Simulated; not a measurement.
# Angle-resolved view of monolayer Sr2CoBr2O2, part 2 of 2

Aim: the bands that angle-resolved photoemission would see on monolayer Sr2CoBr2O2, and the vacuum level.

DFT, LDA+U, plane-wave PAW, default files, scalar-relativistic.

So far. Step 2 (The crystal that the slab is cut from): At this lattice the functional leaves a pressure of -6.0 GPa, which narrows the bands against the functional's own equilibrium. At the Fermi level the DOS is 0.48 states/eV a cell, and on the broadened curves Co 3d holds 70 % of the total there.

### Step 4. Layer-resolved bands, DOS and potential (continued)

Maxima picked by a test of local sharpness, so broad peaks and shoulders can be missing; peaks within 0.45 eV of a curve's cut are left out. Valence peaks, by row:

```tsv
photon energy (eV)	binding energy (eV)	height (% of the maximum within 13 eV)	main shell	its share (%)
21.2	5.55	38.35	Br 4p	46.02
21.2	4.4	100	Br 4p	71.27
21.2	3.95	95.27	Br 4p	73.46
21.2	2.65	63.78	O 2p	66.12
21.2	1.5	19.43	O 2p	66.55
21.2	0.7	4.177	O 2p	74.63
100	18.55	19.64	O 2s	69.73
100	16.8	29.96	Sr 4p	63.53
100	6.85	39.14	Co 3d	76.33
100	5.7	96.15	Co 3d	79.54
100	4.55	93.26	Co 3d	58.72
100	3.7	90.58	Co 3d	58.77
100	2.55	100	Co 3d	52.36
100	1.45	63.28	Co 3d	75.78
100	0.35	8.849	Co 3d	61.91
1487	18.45	56.97	Sr 4p	66.09
1487	16.9	182.4	Sr 4p	89.87
1487	15.7	105.4	Br 4s	50.18
1487	5.6	41.19	Br 4p	48.95
1487	4.35	100	Br 4p	84.52
1487	3.95	96.77	Br 4p	84.74
1487	2.6	35.93	Br 4p	54.19
1487	1.5	15.35	Co 3d	69.49
8048	16.9	248.8	Sr 4p	86.54
8048	15.65	218.4	Br 4s	71.29
8048	5.55	31.42	Br 4p	74.37
8048	4.35	100	Br 4p	95.51
8048	4	96.8	Br 4p	95.78
8048	2.65	25.19	Br 4p	87.75
9252	16.9	254	Sr 4p	85.72
9252	15.65	235.4	Br 4s	73.06
9252	5.55	31.62	Br 4p	73.97
9252	4.35	100	Br 4p	95.58
9252	4	96.78	Br 4p	95.87
9252	2.65	24.99	Br 4p	88.52
```

From the Fermi level. Planar mean, electrostatic potential against z:

```tsv
z (Å)	planar mean, electrostatic potential (eV)
0.0	4.11
0.5	4.11
1.0	4.11
1.5	4.11
2.0	4.11
2.5	4.11
3.0	4.11
3.5	4.11
4.0	4.11
4.5	4.11
5.0	4.10
5.5	4.07
6.0	3.94
6.5	3.31
7.0	0.335
7.5	-6.59
8.0	-8.53
8.5	-9.26
9.0	-12.4
9.5	-5.08
10.0	-6.41
10.5	-13.1
11.0	-6.24
11.5	-5.19
12.0	-12.4
12.5	-9.18
13.0	-8.54
13.5	-6.51
14.0	0.440
14.5	3.33
15.0	3.94
15.5	4.07
16.0	4.10
16.5	4.11
17.0	4.11
17.5	4.11
18.0	4.11
18.5	4.11
19.0	4.11
19.5	4.11
20.0	4.11
20.5	4.11
```

The intensity has structure finer than the step of the table below, so its rows give means over 1 eV, whole bins alone (the curve runs from -20.9 to 1.38 eV). Peaks (eV: height): Br K-beta valence -4.1: 100.0; Br K-beta valence, E along x -4.1: 105; Br K-beta valence, E along y -4.1: 105; Br K-beta valence, E along z -4.2: 89.2; Br L3-N1 -15.6: 99.8.

Shapes are the site's partial DOS without matrix elements, which overweights lines from ligand s bands. Intensity against emission energy less the core level's binding energy, zero at the Fermi level; means over each step; 7 of 10 lines; values in % of the unpolarised maximum:

```tsv
emission energy less the core level's binding energy (eV)	Br K-beta valence	Br K-beta valence, E along x	Br K-beta valence, E along y	Br K-beta valence, E along z	Br L3-N1	Co L-alpha	O K
-20	1.04	1.08	1.08	0.970	4.60	0.449	0.123
-19	1.30	1.36	1.36	1.17	8.54	1.14	0.347
-18	1.61	1.72	1.72	1.39	18.8	1.58	0.982
-17	1.89	2.03	2.03	1.59	42.0	1.71	1.56
-16	1.98	2.11	2.11	1.73	85.7	1.61	0.504
-15	2.09	2.16	2.16	1.94	64.4	0.831	0.227
-14	2.36	2.40	2.40	2.29	21.2	0.645	0.179
-13	2.84	2.86	2.86	2.80	9.05	0.727	0.197
-12	3.56	3.56	3.56	3.54	4.94	0.920	0.242
-11	4.64	4.63	4.63	4.66	3.12	1.26	0.323
-10	6.34	6.29	6.29	6.44	2.16	1.91	0.471
-9	9.22	9.09	9.09	9.49	1.61	3.40	0.805
-8	14.6	14.2	14.2	15.3	1.31	9.98	2.60
-7	25.6	24.7	24.7	27.2	1.27	40.7	14.5
-6	47.8	46.9	46.9	49.4	1.65	84.9	28.0
-5	80.8	82.9	82.9	76.6	1.68	84.2	45.4
-4	97.2	102	102	86.6	1.23	77.9	54.5
-3	72.7	74.5	74.5	69.2	0.841	65.0	84.5
-2	41.9	39.6	39.6	46.4	0.644	67.3	48.0
-1	22.7	21.0	21.0	26.0	0.441	31.7	14.2
0	13.1	12.4	12.4	14.5	0.338	7.88	3.34
```

Sums over each group's atoms; left-over states aren't shared out by site. Site centres, by row:

```tsv
group	element	shell	occupied states	centre of occupied part (eV)	centre up to the window's top (eV)
layer 1	Br	4s	1.91	-15.71	-15.18
layer 1	Br	4p	5.68	-4.195	-4.069
layer 2	Sr	5s	0.3945	-10.22	-1.841
layer 2	Sr	4p	5.882	-17.02	-17.02
layer 2	Sr	5p	0.1021	-4.272	-3.866
layer 3	Co	4s	0.5534	-9.955	-6.521
layer 3	Co	3d	7.408	-4.386	-2.993
layer 3	O	2s	3.716	-17.19	-16.58
layer 3	O	2p	10.64	-3.887	-3.66
other layers	Sr	5s	0.3945	-10.22	-1.841
other layers	Sr	4p	5.882	-17.02	-17.02
other layers	Sr	5p	0.1021	-4.272	-3.866
other layers	Br	4s	1.91	-15.71	-15.18
other layers	Br	4p	5.68	-4.195	-4.069
```

Window up to 4.3 eV. Shell moments, by row:

```tsv
element	shell	occupied states an atom	centre of occupied part (eV)	rms width of occupied part (eV)	centre up to the window's top (eV)	rms width up to the window's top (eV)
Br	4s	1.91	-15.71	1.46	-15.18	3.402
Br	4p	5.68	-4.195	1.33	-4.069	1.608
Sr	5s	0.3945	-10.22	6.312	-1.841	7.599
Sr	4p	5.882	-17.02	0.7659	-17.02	0.7659
Sr	5p	0.1021	-4.272	1.09	-3.866	1.999
Co	4s	0.5534	-9.955	6.048	-6.521	7.694
Co	4p*	0.2511	-4.074	2.056	2.716	2.432
Co	3d	7.408	-4.386	2.268	-2.993	3.141
O	2s	1.858	-17.19	2.538	-16.58	4.271
O	2p	5.318	-3.887	2.078	-3.66	2.349
Sr	4d*	0.2354	-3.831	1.194	2.782	2.249
```

Broadened DOS, unweighted empty DOS against E, zero at the Fermi level; read off at these points:

E (eV), broadened DOS, unweighted empty DOS (states/eV/cell) and a bar:
```
    -0.93       0.00 
    -0.82       0.00 
    -0.72       0.00 
    -0.53       0.00 
    -0.42       0.01 
    -0.33       0.03 
    -0.23       0.07 
    -0.03       0.24 ##
     0.07       0.35 ##
     0.17       0.46 ###
     0.28       0.57 ####
     0.47       0.86 ######
     0.57       1.08 #######
     0.68       1.31 #########
     0.78       1.51 ###########
     0.97       1.84 #############
     1.07       2.03 ##############
     1.18       2.22 ###############
     1.27       2.33 ################
     1.48       2.05 ##############
     1.57       1.71 ############
     1.68       1.37 ##########
     1.77       1.07 #######
     1.98       0.69 #####
     2.08       0.66 #####
     2.17       0.80 ######
     2.27       1.15 ########
     2.48       2.40 #################
     2.58       3.10 ######################
     2.67       3.67 ##########################
     2.77       4.02 ############################
     2.98       4.21 #############################
     3.08       4.25 ##############################
     3.17       4.29 ##############################
     3.27       4.31 ##############################
     3.48       4.16 #############################
     3.58       4.12 #############################
     3.67       4.23 #############################
```

Recipe: projected DOS times atomic cross section and asymmetry factor (unpolarised light, 45° from the beam), occupied states only, Fermi edge at 20 K, a Lorentzian width of 0.1 eV growing by 0.03 eV per eV of binding energy, and a resolution of 0.2 eV. Each atom is damped by exp[−depth/(λ cos θ)], θ = 30° from the normal, λ from the universal curve. Curves are cut 10 eV under the photon energy, above any shell that the free atom's threshold puts out of reach, or at the lower edge of the window: 11.2 eV at 21.2 eV, 20.9 eV at 100 eV, 20.9 eV at 1486.7 eV, 20.9 eV at 8047.8 eV and 20.9 eV at 9251.7 eV. A star in tables and legends marks shells that hold the states left over by the projection (1.4 % of the filled ones), a stand-in for orbitals that the files don't project on. Matrix elements of the solid and inelastic losses aren't modelled, nor non-dipole terms, which matter above 3 keV.

Share of each shell in the spectrum's area (%), by photon energy:

```tsv
shell	21.2 eV	100 eV	1486.7 eV	8047.8 eV	9251.7 eV
Br 4s	0.0	2.5	10.4	23.7	25.4
Br 4p	47.6	4.2	22.9	20.6	20.0
Sr 4p	0.0	7.0	46.8	48.9	48.0
Co 3d	8.5	53.8	9.7	0.9	0.7
O 2s	0.0	7.3	7.4	4.3	4.1
O 2p	42.0	24.9	1.8	0.2	0.2
Sr 4d*	1.8	0.1	0.3	0.1	0.0
```

Regions along c: top from 11.5 to 17.3 Å, middle from 9.5 to 11.5 Å.

States with weight above 0.08 nearest the zero at M of the zone, within the window kept, -7.4 to 4.6 eV (levels that the program groups as degenerate share a row):

```tsv
E (eV)	weight, total	weight, top	weight, middle	spin
-3.06	1.00	0.03	0.94	up
-2.47	1.00	0.02	0.96	up
-2.27	1.00	0.02	0.96	down
-2.21	1.00	0.28	0.43	up
-2.10	2.00	0.08	1.84	up
-1.17	2.00	0.05	1.91	down
0.14	1.00	0.00	0.99	up
1.08	1.00	0.02	0.97	down
1.46	1.00	0.11	0.78	down
3.24	1.00	0.00	1.00	down
```

The largest force component on a free atom is 0.084 eV/Å. The relaxation held a dispersion term that this run leaves out, so the two needn't agree; the term doesn't enter the levels. At the Fermi level the DOS is 0.22 states/eV a cell, a small value.

### Step 5. Maps in the surface zone

Analysers record intensity over the zone at fixed energy, so the same weights are taken on a square grid of wave vectors.

Contents of input.yaml:

```yaml
crystal:
  lattice:
    - [4.10257591, 0.0, 0.0]
    - [0.0, 4.10257591, 0.0]
    - [0.0, 0.0, 20.9909573794]
  atoms:
    - { symbol: Br, position: [0.5, 0.5, 0.6314991451] }
    - { symbol: Sr, position: [0.0, 0.0, 0.5737164968] }
    - { symbol: Co, position: [0.5, 0.5, 0.5], spin: 2.0 }
    - { symbol: O, position: [0.5, 0.0, 0.5] }
    - { symbol: O, position: [0.0, 0.5, 0.5] }
    - { symbol: Sr, position: [0.0, 0.0, 0.4262835032] }
    - { symbol: Br, position: [0.5, 0.5, 0.3685008549] }
magnetization:
  spin_polarized: true
kpoints:
  mp_grid: { grid: [6, 6, 1] }
scf:
  occupations: { method: fermi_dirac, width: 0.02 }
  n_extra_bands: 10
hamiltonian:
  xc: lda
  pseudopotentials: { kind: paw }
  hubbard: [{ species: Co, l: d, u_eff: 3.3 }]
output:
  forces: true
  write_potential: true
  volumetric_format: []
  eigenstates:
    kpoints:
      - [0.379702, 0.379702, 0.0]
      - [0.4313935, 0.379702, 0.0]
      - [0.483085, 0.379702, 0.0]
      - [-0.4652235, 0.379702, 0.0]
      - [-0.413532, 0.379702, 0.0]
      - [-0.3618405, 0.379702, 0.0]
      # [... 83 more points ...]
      - [0.0, -0.0516915, 0.0]
      - [0.0, 0.0, 0.0]
    e_range: [-3.0, 1.5]
    unfold:
      supercell_matrix: [[1, 0, 0], [0, 1, 0], [0, 0, 1]]
      layers:
        axis: 3
        edges: [0.177942, 0.451307, 0.451407, 0.548592, 0.548692, 0.822057]
```

On the command line:

```sh
> dft run input.yaml --threads 4 --pin off --max-ram 12288MiB --backend cpu --events-out ev --progress --plain --runs-dir out
```

Elapsed: 72 s, on 4 threads of Intel Xeon Platinum 8488C (Sapphire Rapids), shared host; peak memory 2.2 GiB; 4.5 min of CPU time.

A(k, E = -0.30 eV), top over kx and ky. Zero: Fermi level; centre [0, 0, 0]; axes [1, 0, 0], [0, 1, 0].

Values in units of 1e-2 eV⁻¹, 12 rows by 16 columns, each cell a mean:
```
1.6 1.0 1.2 1.8 1.0 0.8 0.7 0.7 0.7 0.7 0.8 1.0 1.8 1.2 1.0 1.6
1.1 0.7 0.8 1.7 1.1 0.8 0.7 0.7 0.7 0.7 0.8 1.1 1.7 0.8 0.7 1.1
1.7 1.5 1.6 1.6 0.9 0.7 0.7 0.8 0.8 0.7 0.7 0.9 1.6 1.6 1.5 1.7
0.9 1.1 1.0 0.8 0.7 0.7 0.8 0.8 0.8 0.8 0.7 0.7 0.8 1.0 1.1 0.9
0.7 0.7 0.7 0.7 0.7 0.8 0.9 1.0 1.0 0.9 0.8 0.7 0.7 0.7 0.7 0.7
0.7 0.7 0.7 0.8 0.8 0.9 1.1 1.6 1.6 1.1 0.9 0.8 0.8 0.7 0.7 0.7
0.7 0.7 0.7 0.8 0.8 0.9 1.1 1.6 1.6 1.1 0.9 0.8 0.8 0.7 0.7 0.7
0.7 0.7 0.7 0.7 0.7 0.8 0.9 1.0 1.0 0.9 0.8 0.7 0.7 0.7 0.7 0.7
0.9 1.1 1.0 0.8 0.7 0.7 0.8 0.8 0.8 0.8 0.7 0.7 0.8 1.0 1.1 0.9
1.7 1.5 1.6 1.6 0.9 0.7 0.7 0.8 0.8 0.7 0.7 0.9 1.6 1.6 1.5 1.7
1.1 0.7 0.8 1.7 1.1 0.8 0.7 0.7 0.7 0.7 0.8 1.1 1.7 0.8 0.7 1.1
1.6 1.0 1.2 1.8 1.0 0.8 0.7 0.7 0.7 0.7 0.8 1.0 1.8 1.2 1.0 1.6
```
Columns: kx (Å⁻¹) from -0.95 to 0.95; rows upwards: ky (Å⁻¹) from -0.95 to 0.95.

A(k, E = -0.80 eV), top over kx and ky. Zero: Fermi level; centre [0, 0, 0]; axes [1, 0, 0], [0, 1, 0].

Ten even steps from '_' (0.0100 eV⁻¹) to '@' (0.0780 eV⁻¹):
```
____________..::__________________::..____________
____....____..##..______________..##..____....____
__........__..@@..______________..@@..__........__
__........__..@@..______________..@@..__........__
____....____..++..______________..++..____....____
____________::..__________________..::____________
..........::::______________________::::..........
::##@@@@++..__________________________..++@@@@##::
__........______________________________........__
__________________________________________________
__________________________________________________
__________________________________________________
__________________________________________________
__________________________________________________
__________________________________________________
__________________________________________________
__........______________________________........__
::##@@@@++..__________________________..++@@@@##::
..........::::______________________::::..........
____________::..__________________..::____________
____....____..++..______________..++..____....____
__........__..@@..______________..@@..__........__
__........__..@@..______________..@@..__........__
____....____..##..______________..##..____....____
____________..::__________________::..____________
```
Columns: kx (Å⁻¹) from -0.95 to 0.95; rows upwards: ky (Å⁻¹) from -0.95 to 0.95.

Levels are drawn here with a half width of 0.1 eV, so heights of A(k,E) don't compare between steps with other widths.

In the map at -0.30 eV the intensity peaks 0.84 Å⁻¹ from the map's centre (the map runs past the first zone), and 33 % of the points pass 30 % of that peak; the grid step of 0.08 Å⁻¹ is coarse against sharp contours.

### Step 6. Outcome

* work function: 4.11 eV
* Co 3d centre of the filled part above −10 eV, from the plotted curve, layer 3: -4.22 eV

The Fermi level of monolayer Sr2CoBr2O2 lies 4.11 eV below the vacuum. At 21.2 eV the valence spectrum has its highest listed peaks within 10.8 eV at 2.6 eV (O 2p), 4.0 eV (Br 4p), 4.4 eV (Br 4p) and 5.5 eV (mixed, Br 4p leading). At 1486.7 eV the valence spectrum has its highest listed peaks within 13 eV at 2.6 eV (Br 4p), 4.0 eV (Br 4p), 4.3 eV (Br 4p) and 5.6 eV (mixed, Br 4p leading), and the deeper Sr 4p line at 16.9 eV is higher still (without the spin–orbit splitting that a measurement shows). The shell named is the one with most of the intensity, cross sections included, not always the one with most states there. In the main run, from 1486.7 eV towards hard X-rays the Br 4s share grows by 15 points, as its cross section falls more slowly with photon energy than those of the shells it gains on. The state is magnetic, reached from one typed start. The structure comes from a computed Materials Project entry, not from a measurement. The in-plane lattice is the parent's, not this functional's own. Small or evenly spaced maxima in the DOS and spectra can be ripples of the k-mesh. The metal moments are parallel here, while many such compounds order antiferromagnetically, which changes gaps and band edges.

[Logs are printed without paths, hosts, clocks, repeated set-up lines and the standing remarks that a program may print on its own settings, such as how far it seeks lower states.]

[Hosts, paths, dates, database ids (printed as entryN), source tags and the programs' standing remarks are cut or masked in the printed files.]

[Maps of the electrostatic potential energy from the program leave out the sawtooth potential of an applied field or a dipole correction, so their vacuum need not be flat; work functions include it.]
